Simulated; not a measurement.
## K_B (−2) in a 54-atom cell of BP (F-43m)

One charge state (−2) of a substitutional impurity in BP (F-43m), run in a cell of 54 host atoms with 1 B taken out and 1 K put in.

Method: plane-wave PAW DFT, r2SCAN; relaxation and single points of a defect supercell at fixed charge in a uniform background.

### Step 1. Starting point

The cell holds 54 atoms: 26 B, 27 P and 1 K. Cell: a = 9.623 Å, b = 9.623 Å, c = 9.623 Å, α = 60.0°, β = 60.0°, γ = 60.0°. It derives from BP (space group F-43m). Nearest the centre at fractional (0.667, 0.333, 0.667): K47 at 0.00 Å, P22 at 1.96 Å, P40 at 1.96 Å, P24 at 1.96 Å, P28 at 1.96 Å, B41 at 3.21 Å, B35 at 3.21 Å, B29 at 3.21 Å. The cell carries charge −2.

As a file:

```xyz
54
Lattice="0.0000 6.8046 6.8046 6.8046 0.0000 6.8046 6.8046 6.8046 0.0000" Properties=species:S:1:pos:R:3 pbc="T T T"
B     0.0000    0.0000    0.0000
P     3.4023    3.4023    3.4023
B     2.2682    2.2682    0.0000
P     5.6705    5.6705    3.4023
B     4.5364    4.5364    0.0000
P     7.9386    7.9386    3.4023
B     2.2682    0.0000    2.2682
P     5.6705    3.4023    5.6705
B     4.5364    2.2682    2.2682
P     7.9386    5.6705    5.6705
B     6.8046    4.5364    2.2682
P    10.2068    7.9386    5.6705
B     4.5364    0.0000    4.5364
P     7.9386    3.4023    7.9386
B     6.8046    2.2682    4.5364
P    10.2068    5.6705    7.9386
B     9.0727    4.5364    4.5364
P    12.4750    7.9386    7.9386
B     0.0000    2.2682    2.2682
P     3.4023    5.6705    5.6705
B     2.2682    4.5364    2.2682
P     5.6705    7.9386    5.6705
B     4.5364    6.8046    2.2682
P     7.9386   10.2068    5.6705
B     2.2682    2.2682    4.5364
P     5.6705    5.6705    7.9386
B     4.5364    4.5364    4.5364
P     7.9386    7.9386    7.9386
B     6.8046    6.8046    4.5364
P    10.2068   10.2068    7.9386
B     4.5364    2.2682    6.8046
P     7.9386    5.6705   10.2068
B     6.8046    4.5364    6.8046
P    10.2068    7.9386   10.2068
B     9.0727    6.8046    6.8046
P    12.4750   10.2068   10.2068
B     0.0000    4.5364    4.5364
P     3.4023    7.9386    7.9386
B     2.2682    6.8046    4.5364
P     5.6705   10.2068    7.9386
B     4.5364    9.0727    4.5364
P     7.9386   12.4750    7.9386
B     2.2682    4.5364    6.8046
P     5.6705    7.9386   10.2068
B     4.5364    6.8046    6.8046
P     7.9386   10.2068   10.2068
K     6.8046    9.0727    6.8046
P    10.2068   12.4750   10.2068
B     4.5364    4.5364    9.0727
P     7.9386    7.9386   12.4750
B     6.8046    6.8046    9.0727
P    10.2068   10.2068   12.4750
B     9.0727    9.0727    9.0727
P    12.4750   12.4750   12.4750
```

The host's dielectric constants go in as inputs: 9.31 for the electrons alone, 9.42 with the ions, computed on the host (DFPT, PBEsol, on the r2SCAN cell), and a cell off the functional's own equilibrium shifts the ionic part.

The cell's shortest repeat is 9.6 Å.

The total moment is held at 2 μB.

### Step 2. Relaxing the atoms, r2SCAN

Each atom starts 0.05 Å or so off its site in a random direction: a symmetric start keeps its symmetry, and would miss off-centre moves and Jahn–Teller distortions. Forces are taken on a 2×2×2 shifted mesh. The cell holds 2 electrons more than the neutral one, with a uniform background that keeps it neutral on the whole. The moment is locked at 2 μB to get this spin state; other moments, where tried, are runs of their own.

File qm2_M2.relax/input.yaml:

```yaml
crystal:
  lattice:
    - [0.0, 2.26818541, 2.26818541]
    - [2.26818541, 0.0, 2.26818541]
    - [2.26818541, 2.26818541, 0.0]
  atoms:
    - { symbol: B, position: [0.0, 0.0, 0.0] }
    - { symbol: P, position: [0.75, 0.75, 0.75] }
  supercell: [3, 3, 3]
  defects: [{ substitution: { at: 46, symbol: K } }]
total_charge: -2
basis:
  ecutwfc: 500
  xc_grid: 2
hamiltonian:
  xc: r2scan
  pseudopotentials: { kind: paw, paw: { folder: soft_1 } }
kpoints:
  mp_grid: { grid: [2, 2, 2], shift: [0.5, 0.5, 0.5] }
magnetization:
  spin_polarized: true
  initial_magnetization: 2
  spin_locking: { lock_magnetization: hard }
scf:
  occupations: { method: fixed }
  max_iter: 80
output:
  forces: true
  charged_corrections: { epsilon: 9.31, static_epsilon: 9.42 }
relax:
  f_tol: 0.02
  max_steps: 80
  random_displacement: { amplitude: 0.05, seed: 7989 }
checkpoint:
  write: "../qm2_M2.relax.run"
  compress: false
  write_wavefunctions: true
  write_every: 100000
```

Command:

```sh
dft run input.yaml --threads 4 --pin off --max-ram 7536MiB --backend cpu --events-out ev --progress --plain --runs-dir out
```

Numbers of over 12 decimals in the logs are rounded to 6 here.

What it wrote:

```text
[... repeated set-up lines and file paths are left out, and long positions are rounded to six places ...]
Warning: This run holds its total moment fixed (magnetization.spin_locking.lock_magnetization: hard) and mixes its density by anderson or broyden (scf.mixing.algorithm, typed or taken by auto). [...]
Engine: dft, aarch64-unknown-linux-gnu
Pseudopotentials: kind: paw
Pseudopotential: B, paw, valence charge 3, recommended cutoff 500 eV (meta_gga), soft_1/B.paw
Pseudopotential: P, paw, valence charge 5, recommended cutoff 500 eV (meta_gga), soft_1/P.paw
Pseudopotential: K, paw, valence charge 9, recommended cutoff 500 eV (meta_gga), soft_1/K.paw
Functional definition: r2SCAN
  parameter k0 = 0.174
  parameter k1 = 0.065
  parameter a1 = 4.9479
  exchange = r2scan_x(k0 = k0, k1 = k1, a1 = a1)
  correlation = r2scan_c
Crystal: 54 atoms, lattice volume = 630.129 Å³
Basis set: ecut = 500 eV, 16049 PW (Γ), exchange–correlation on 144×144×144 points (8 copies of the dense FFT grid, shifted against one another)
Bands: 167, of which v1, the nominal top of the filled ones, is band 112 counted from 1 (111 counted from 0)
Symmetry: 1 space group operations
k-points: 4 of 8 (time reversal used)
Non-local potential: B, projectors of the file, l = 0: 2, l = 1: 2, l = 2: 1
Non-local potential: P, projectors of the file, l = 0: 2, l = 1: 2, l = 2: 1
Non-local potential: K, projectors of the file, l = 0: 3, l = 1: 2, l = 2: 2
PAW form: soft (Blöchl's): semilocal exchange-correlation on the pseudo side does not see the compensation charge
PAW frozen core: B, regenerated for the run's functional (the file was generated under x = pbe(κ = 0.804, μ = 0.219515), c = pbe(β = 0.066725))
PAW frozen core: P, regenerated for the run's functional (the file was generated under x = pbe(κ = 0.804, μ = 0.219515), c = pbe(β = 0.066725))
PAW frozen core: K, regenerated for the run's functional (the file was generated under x = pbe(κ = 0.804, μ = 0.219515), c = pbe(β = 0.066725))
PAW one-centre angular grid: B, 302 points (default); XC on 223 of its mesh's 2233 points in the sphere
PAW one-centre angular grid: P, 302 points (default); XC on 160 Gauss nodes
PAW one-centre angular grid: K, 302 points (default); XC on 160 Gauss nodes
Initial density: superposition of atomic densities (chi_scale 0.1, normalization cell, long waves kept (reshape's long-wave potential 0.09 eV rms))
Starting moments: Σ|m| = 2 μB on 54 of 54 sites
Initial wavefunctions: pseudopotential atomic-orbital guess
Functional: x = r2scan, c = r2scan; τ floored in thin density (d = 2e-4 eV/Å³)
SCF iter   1: F=—  HF=-26105.651707 eV  |F-HF|=—  |Δ(HF+E_count)|=         —  Δρ=4.41e-2 (↑4.41e-2 ↓4.19e-2)  dr2=7.88e1  dr2_τ=1.54e0  dr2_m=7.01e-2  M=2.000 μB ∫|m|=2.000 μB  β_m=1.20  ethr=3.10e-3  ⟨swp⟩=6.8  Hψ=5168  notcnv=0  defer=410
preconditioner: auto → Resta (q_TF=auto, 2.296 Å⁻¹)  ε∞=4.5  [insulator: Δε(μ)=0.019 eV  Ē_g=11.827 eV  n_scr=136 (ndim 8)  ℏωp=22.0 eV  f_vac=0.000  ε∞_Penn≈4.5]
spin=Collinear: Resta preconditioning applied to the charge; magnetization (m = ρ↑ − ρ↓) channel mixes plain (no charge-response kernel on spin).
SCF iter   2: F=—  HF=-26095.738587 eV  |F-HF|=—  |Δ(HF+E_count)|=    9.91e0  Δρ=2.92e-2 (↑2.88e-2 ↓2.92e-2)  dr2=2.57e1  dr2_τ=8.56e-2  dr2_m=2.40e-2  M=2.000 μB ∫|m|=2.030 μB  β_m=1.20  ethr=3.10e-3  ⟨swp⟩=4.0  Hψ=2318  notcnv=0  defer=421  κ⁻¹=1.0e0(r=1)
SCF iter   3: F=—  HF=-26092.648638 eV  |F-HF|=—  |Δ(HF+E_count)|=    3.09e0  Δρ=1.43e-2 (↑1.43e-2 ↓1.42e-2)  dr2=4.74e0  dr2_τ=1.82e-2  dr2_m=1.52e-2  M=2.000 μB ∫|m|=2.091 μB  β_m=1.20  ethr=3.10e-3  ⟨swp⟩=3.9  Hψ=2465  notcnv=0  defer=407  κ⁻¹=5.4e-2(r=2)
SCF iter   4: F=—  HF=-26092.274900 eV  |F-HF|=—  |Δ(HF+E_count)|=   3.74e-1  Δρ=6.54e-3 (↑6.40e-3 ↓6.54e-3)  dr2=9.86e-1  dr2_τ=4.31e-3  dr2_m=5.03e-3  M=2.000 μB ∫|m|=2.069 μB  β_m=1.20  ethr=2.12e-3  ⟨swp⟩=3.2  Hψ=2042  notcnv=0  defer=416  κ⁻¹=1.7e-2(r=3)
SCF iter   5: F=—  HF=-26092.253487 eV  |F-HF|=—  |Δ(HF+E_count)|=   2.14e-2  Δρ=2.50e-3 (↑2.50e-3 ↓2.50e-3)  dr2=1.72e-1  dr2_τ=4.86e-4  dr2_m=5.08e-4  M=2.000 μB ∫|m|=2.056 μB  β_m=1.20  ethr=4.40e-4  ⟨swp⟩=3.6  Hψ=1896  notcnv=0  defer=424  κ⁻¹=2.0e-3(r=4)
SCF iter   6: F=—  HF=-26092.255151 eV  |F-HF|=—  |Δ(HF+E_count)|=   1.66e-3  Δρ=1.02e-3 (↑1.02e-3 ↓1.02e-3)  dr2=2.47e-2  dr2_τ=1.80e-4  dr2_m=2.89e-4  M=2.000 μB ∫|m|=2.056 μB  β_m=1.20  ethr=7.68e-5  ⟨swp⟩=3.1  Hψ=1943  notcnv=0  defer=424  κ⁻¹=6.0e-4(r=5)
SCF iter   7: F=—  HF=-26092.259474 eV  |F-HF|=—  |Δ(HF+E_count)|=   4.32e-3  Δρ=4.75e-4 (↑4.75e-4 ↓4.56e-4)  dr2=2.91e-3  dr2_τ=7.82e-5  dr2_m=3.06e-5  M=2.000 μB ∫|m|=2.054 μB  β_m=1.20  ethr=1.10e-5  ⟨swp⟩=3.4  Hψ=2104  notcnv=0  defer=424  κ⁻¹=4.7e-5(r=6)
SCF iter   8: F=—  HF=-26092.260499 eV  |F-HF|=—  |Δ(HF+E_count)|=   1.03e-3  Δρ=2.68e-4 (↑2.63e-4 ↓2.68e-4)  dr2=8.64e-4  dr2_τ=2.62e-5  dr2_m=7.92e-6  M=2.000 μB ∫|m|=2.054 μB  β_m=1.20  ethr=1.30e-6  ⟨swp⟩=2.4  Hψ=2194  notcnv=0  defer=424  κ⁻¹=1.2e-5(r=7)
SCF iter   9: F=—  HF=-26092.261042 eV  |F-HF|=—  |Δ(HF+E_count)|=   5.43e-4  Δρ=9.58e-5 (↑9.03e-5 ↓9.58e-5)  dr2=1.38e-4  dr2_τ=1.83e-6  dr2_m=2.00e-6  M=2.000 μB ∫|m|=2.055 μB  β_m=1.20  ethr=3.86e-7  ⟨swp⟩=2.5  Hψ=1843  notcnv=0  defer=424  κ⁻¹=1.5e-6(r=8)
SCF iter  10: F=—  HF=-26092.261108 eV  |F-HF|=—  |Δ(HF+E_count)|=   6.59e-5  Δρ=3.58e-5 (↑3.58e-5 ↓3.43e-5)  dr2=2.07e-5  dr2_τ=2.01e-7  dr2_m=4.39e-7  M=2.000 μB ∫|m|=2.054 μB  β_m=1.20  ethr=6.14e-8  ⟨swp⟩=3.0  Hψ=1879  notcnv=0  defer=424  κ⁻¹=1.3e-6(r=8)
SCF iter  11: F=—  HF=-26092.261115 eV  |F-HF|=—  |Δ(HF+E_count)|=   7.22e-6  Δρ=1.16e-5 (↑1.16e-5 ↓9.68e-6)  dr2=2.10e-6  dr2_τ=5.70e-8  dr2_m=1.58e-7  M=2.000 μB ∫|m|=2.054 μB  β_m=1.20  ethr=4.46e-9  ⟨swp⟩=5.0  Hψ=3642  notcnv=0  κ⁻¹=1.0e-6(r=8)
SCF iter  12: F=-26092.261115 eV  HF=-26092.261116 eV  |F-HF|=6.50e-7  |Δ(HF+E_count)|=   3.49e-7  Δρ=5.86e-6 (↑5.86e-6 ↓5.68e-6)  dr2=8.52e-7  dr2_τ=2.79e-8  dr2_m=3.43e-8  M=2.000 μB ∫|m|=2.054 μB  ethr=9.38e-10  ⟨swp⟩=4.0  Hψ=3196  notcnv=0
SCF 1 converged in 12 iterations: F = -26092.261115 eV  dr2 = 8.52e-7
  greatest PAW one-centre occupation: 0.992 electrons in one spin orbital (limit 2), on the K atom at site 46 (counted from 0), in its partial waves of l = 0
relax step   1: F+E_penalty+E_count = -26092.26111487 eV  Δ(F+E_penalty+E_count) = +0.000e0 eV  max|allowed force component| = 7.986e0 eV/Å  Δτ_max = 0.0000 Å  (12 SCF iters, dr2 threshold 1.00e-5 eV, accepted)
[... the SCF cycles and remarks between the steps are left out from here to the last step ...]
[...]
SCF iter   3: F=—  HF=-26105.783020 eV  |F-HF|=—  |Δ(HF+E_count)|=   2.33e-4  Δρ=2.75e-5 (↑2.75e-5 ↓2.66e-5)  dr2=1.58e-5  dr2_τ=3.20e-8  dr2_m=1.79e-8  M=2.000 μB ∫|m|=2.021 μB  β_m=1.20  ethr=3.51e-8  ⟨swp⟩=2.0  Hψ=1587  notcnv=0  defer=406  κ⁻¹=2.4e-1(r=2)
SCF iter   4: F=—  HF=-26105.783019 eV  |F-HF|=—  |Δ(HF+E_count)|=   1.14e-6  Δρ=1.29e-5 (↑1.09e-5 ↓1.29e-5)  dr2=3.52e-6  dr2_τ=6.47e-9  dr2_m=3.63e-8  M=2.000 μB ∫|m|=2.021 μB  β_m=1.20  ethr=7.05e-9  ⟨swp⟩=2.1  Hψ=1676  notcnv=0  defer=406  κ⁻¹=1.1e-2(r=3)
SCF iter   5: F=—  HF=-26105.783020 eV  |F-HF|=—  |Δ(HF+E_count)|=   4.40e-7  Δρ=4.03e-6 (↑4.03e-6 ↓3.54e-6)  dr2=2.75e-7  dr2_τ=1.25e-9  dr2_m=9.44e-9  M=2.000 μB ∫|m|=2.021 μB  β_m=1.20  ethr=1.57e-9  ⟨swp⟩=2.5  Hψ=1849  notcnv=0  defer=406  κ⁻¹=1.3e-3(r=4)
SCF iter   6: F=—  HF=-26105.783020 eV  |F-HF|=—  |Δ(HF+E_count)|=   9.77e-8  Δρ=1.93e-6 (↑1.81e-6 ↓1.93e-6)  dr2=9.85e-8  dr2_τ=3.55e-10  dr2_m=1.83e-9  M=2.000 μB ∫|m|=2.021 μB  β_m=1.20  ethr=4.46e-11  ⟨swp⟩=5.0  Hψ=3669  notcnv=0  κ⁻¹=3.4e-4(r=5)
SCF iter   7: F=—  HF=-26105.783020 eV  |F-HF|=—  |Δ(HF+E_count)|=   1.76e-8  Δρ=1.16e-6 (↑1.16e-6 ↓1.14e-6)  dr2=3.67e-8  dr2_τ=1.14e-10  dr2_m=3.94e-10  M=2.000 μB ∫|m|=2.021 μB  β_m=1.20  ethr=4.40e-11  ⟨swp⟩=4.5  Hψ=3218  notcnv=0  κ⁻¹=2.4e-4(r=6)
SCF iter   8: F=-26105.783020 eV  HF=-26105.783020 eV  |F-HF|=1.09e-11  |Δ(HF+E_count)|=   9.74e-9  Δρ=4.27e-7 (↑4.22e-7 ↓4.27e-7)  dr2=4.24e-9  dr2_τ=2.12e-11  dr2_m=2.13e-10  M=2.000 μB ∫|m|=2.021 μB  ethr=1.64e-11  ⟨swp⟩=4.4  Hψ=3206  notcnv=0
SCF 14 converged in 8 iterations: F = -26105.783020 eV  dr2 = 4.24e-9
relax step  14: F+E_penalty+E_count = -26105.78301976 eV  Δ(F+E_penalty+E_count) = -4.418e-4 eV  max|allowed force component| = 1.575e-2 eV/Å  Δτ_max = 0.0020 Å  (8 SCF iters, accepted)
NSCF: frozen V_eff on 4 k-points
the band table was solved once a step of the walk had ended and its energy, with any forces and stress, was formed, with the checks that follow a solve (7940 applications of the Hamiltonian). They found nothing against the state; [...]
iter 1 solved again at ethr=1.91e-12 eV; its pass at ethr=3.10e-3 eV (dr2=4.27e-9 eV) is discarded
SCF iter   1: F=—  HF=-26105.783020 eV  |F-HF|=—  |Δ(HF+E_count)|=         —  Δρ=4.27e-7 (↑4.22e-7 ↓4.27e-7)  dr2=4.29e-9  dr2_τ=2.13e-11  dr2_m=2.12e-10  M=2.000 μB ∫|m|=2.021 μB  β_m=1.20  ethr=1.91e-12  ⟨swp⟩=2.1  Hψ=4620  notcnv=0
SCF iter   2: F=-26105.783020 eV  HF=-26105.783020 eV  |F-HF|=2.18e-11  |Δ(HF+E_count)|=   1.02e-9  Δρ=3.18e-7 (↑3.18e-7 ↓3.03e-7)  dr2=2.86e-9  dr2_τ=9.11e-12  dr2_m=4.54e-11  M=2.000 μB ∫|m|=2.021 μB  ethr=1.91e-12  ⟨swp⟩=3.0  Hψ=2277  notcnv=0
SCF 15 converged in 2 iterations: F = -26105.783020 eV  dr2 = 2.86e-9
NSCF: frozen V_eff on 4 k-points
the band table was solved once a step of the walk had ended and its energy, with any forces and stress, was formed, with the checks that follow a solve (4906 applications of the Hamiltonian). They found nothing against the state; [...]
SCF converged after 2 iterations
Stability not checked: this state was not tested for a lower state beside it, because the mixer in use, unlike msr1, does not test its closes by its own steps (another_mixer; see scf.mixing.algorithm and scf.lower_state_search)
Magnetization: 2.0000 μB (113.0000 up, 111.0000 down)
Absolute magnetization: 2.0218 μB (∫|ρ↑−ρ↓|, with the PAW one-centre terms)
Spin contamination: 0.0060 ħ² per cell (⟨S²⟩ above its minimum at these occupations)
Per-site moments (μB) at R_I (Å): [(0.00527637, 0.808601), (0.00937029, 0.800776), (0.00842749, 0.808663), [... 51 left out ...]
Free energy (F): -26105.783020 eV
Harris-Foulkes:  -26105.783020 eV  (|F-HF|=2.18e-11)
Internal energy: -26105.783020 eV  (E = F + TS)
E sigma→0 (E₀):  -26105.783020 eV
Fermi energy:    10.851448 (↑ 11.319984, ↓ 10.382911) eV
--- Per-component energies (eV) ---
  E_band       = 508.716845
  E_kinetic    = 3534.678903
  E_local      = -2092.515796  (includes V_loc(G=0)·N_el)
  E_nonlocal   = 1065.412501
  E_hartree    = 646.756134
  E_xc         = -2875.172104
  E_vxc        = -3134.444589  (∫ρ·V_xc dr)
  E_paw        = -18143.957735  (= ΣΔE_a)
  E_vpaw       = -302.838596  (= ΣTr[D̂ρ^β])
  E_aug_tail   = 0.000005  (compensation charges beyond the density's cutoff)
  E_vtau       = 144.912167  (kinetic-family band-sum trace: ∫τ·v_τ [+ j·A + Jᵃ·Aᵃ] dr)
  E_ewald      = -8237.856502
  E_core_change = -3.128424  (= ΣΔE_core)
  E_smearing   = -0.000000  (= −TS)
  E_closure    = 0.000000  (closes the sum)
  E_deformation_potential = -33.325602  (in the stress; not in F)
  Σ components = -26105.783020   (vs F -26105.783020, Δ=0.00e0)
--- Forces (eV/Å), atoms counted from 1 ---
  atom   1  B     -0.00201836    -0.00155866     0.00044687
  atom   2  P     -0.00404741    -0.00246819    -0.00461227
  [... 19 atoms left out ...]
  atom  22  P      0.00265351     0.00977644    -0.00530910
  [... 1 atom left out ...]
  atom  24  P      0.00344326    -0.00607722    -0.00277662
  atom  25  B     -0.00291164     0.00825273     0.00061408
  [... 2 atoms left out ...]
  atom  28  P      0.00210289     0.00772375     0.01515080
  atom  29  B     -0.00747984     0.00343494    -0.00104715
  [... 5 atoms left out ...]
  atom  35  B      0.00174082    -0.00684152    -0.01573429
  [... 4 atoms left out ...]
  atom  40  P      0.00146929    -0.00795096     0.00601429
  atom  41  B      0.00190130    -0.01520935     0.00122891
  [... 3 atoms left out ...]
  atom  45  B     -0.00063493    -0.00109794     0.00739552
  [... 1 atom left out ...]
  atom  47  K      0.00166422     0.00018778    -0.00146300
  [... 7 atoms left out ...]
  max |Σ_I F_I| component: 4.01e-3 eV/Å
--- Charged-cell corrections in eV (Makov–Payne, q = -2.000 e, ε = 9.420) ---
  F (periodic)     = -26105.783020  (uncorrected; the corrections below are reported, never added to it)
  E_corr1          = +1.029977  (monopole, q²α_M/2εL)
  F Makov-Payne    = -26104.753043  (F + E_corr1; no measured alignment; for a localised charge, not one spread in a band: unchecked)
  no potential alignment in this run, which stands beside a crystal: run the host's input off dft write-host-input, and read the two finished runs by dft place-levels (neither reads a slab, a wire or a sheet, whose cell leaves a vacuum)
--- Band table (eV; the first three rows and the last of 8) ---
  k-point 0 ↑: bands = ["-21.1574", "-6.9695", "-6.1653", "-5.5713", [... 159 left out ...] "16.3165", "16.3946", "16.6500", "16.7442"]
  k-point 1 ↑: bands = ["-21.1574", "-6.7060", "-6.3180", "-6.0617", [... 159 left out ...] "15.8792", "15.9143", "15.9428", "16.0305"]
  [... further k-points left out ...]
--- Relaxed structure (14 steps of the walk, 14 accepted, 0 SCFs on fresh bases) ---
  F+E_penalty+E_count = -26105.78301976 eV   max|allowed force component| = 1.575e-2 eV/Å
  atoms:
    - { symbol: B, position: [0.003244, -0.002576, 0.003115] }
    - { symbol: P, position: [0.250490, 0.249513, 0.250332] }
    [... 19 atoms left out ...]
    - { symbol: P, position: [0.554286, 0.202609, 0.553672] }
    [... 1 atom left out ...]
    - { symbol: P, position: [0.584927, 0.241469, 0.934006] }
    - { symbol: B, position: [0.338577, 0.329486, 0.003340] }
    [... 2 atoms left out ...]
    - { symbol: P, position: [0.553101, 0.691108, 0.554120] }
    - { symbol: B, position: [0.328191, 0.329665, 0.669461] }
    [... 5 atoms left out ...]
    - { symbol: B, position: [0.328260, 0.673217, 0.669908] }
    [... 4 atoms left out ...]
    - { symbol: P, position: [0.932703, 0.242056, 0.584852] }
    - { symbol: B, position: [0.675109, -0.011292, 0.674868] }
    [... 3 atoms left out ...]
    - { symbol: B, position: [0.669638, 0.329348, 0.328861] }
    [... 1 atom left out ...]
    - { symbol: K, position: [0.607035, 0.391916, 0.609717] }
    [... 7 atoms left out ...]
```

The job ended after 16 min (4 threads of Arm Neoverse V1, shared host; peak memory 3.6 GiB).

The steps of the relaxation:

| step | energy less that of the first step (eV) | largest force component (eV/Å) |
| --- | --- | --- |
| 1 | 0.0000 | 7.9859 |
| 2 | -7.2669 | 5.6331 |
| 3 | -10.7400 | 2.8481 |
| 4 | -12.5102 | 1.3508 |
| 5 | -13.0887 | 0.4176 |
| 6 | -13.2994 | 0.4233 |
| 7 | -13.3946 | 0.6326 |
| 8 | -13.3977 | 1.3432 |
| 9 | -13.5041 | 0.2501 |
| 10 | -13.5149 | 0.1799 |
| 11 | -13.5191 | 0.0780 |
| 12 | -13.5212 | 0.0298 |
| 13 | -13.5215 | 0.0356 |
| 14 | -13.5219 | 0.0157 |

The atoms that moved most (Å, from the sites as typed, ahead of the random displacement, the mean shift of all atoms taken out):

| atom | dx | dy | dz | length |
| --- | --- | --- | --- | --- |
| P28 | 0.531 | -0.413 | 0.525 | 0.854 |
| P22 | -0.528 | -0.408 | -0.523 | 0.847 |
| K47 | 0.008 | -0.802 | -0.010 | 0.802 |
| P24 | 0.057 | 0.121 | -0.050 | 0.142 |
| P40 | -0.047 | 0.111 | 0.053 | 0.132 |
| B53 | 0.025 | 0.108 | 0.022 | 0.113 |
| B41 | -0.024 | 0.105 | -0.022 | 0.110 |
| B29 | -0.009 | -0.024 | -0.062 | 0.068 |

The largest force component ends at 0.0157 eV/Å, within the tolerance of 0.02 eV/Å. The energy fell by 13.52 eV, counted from the randomly displaced start.

Neighbours of K47 at the end:

| atom | distance (Å) |
| --- | --- |
| P22 | 2.459 |
| P28 | 2.467 |
| P24 | 2.647 |
| P40 | 2.652 |
| B29 | 2.759 |
| B35 | 2.759 |
| B45 | 2.769 |
| B51 | 2.771 |

(Part 1 of 2 ends here.)

[Logs are printed without paths, hosts, clocks, repeated set-up lines and the standing remarks that a program may print on its own settings, such as how far it seeks lower states.]

[Hosts, paths, dates, database ids (printed as entryN), source tags and the programs' standing remarks are cut or masked in the printed files.]

[A defect's name tells the site on which it was built; relaxed atoms can leave that site.]

[For some hosts the program warned that the k-mesh of the response run may be too coarse for force constants and the static dielectric constant; such warnings are not shown here.]
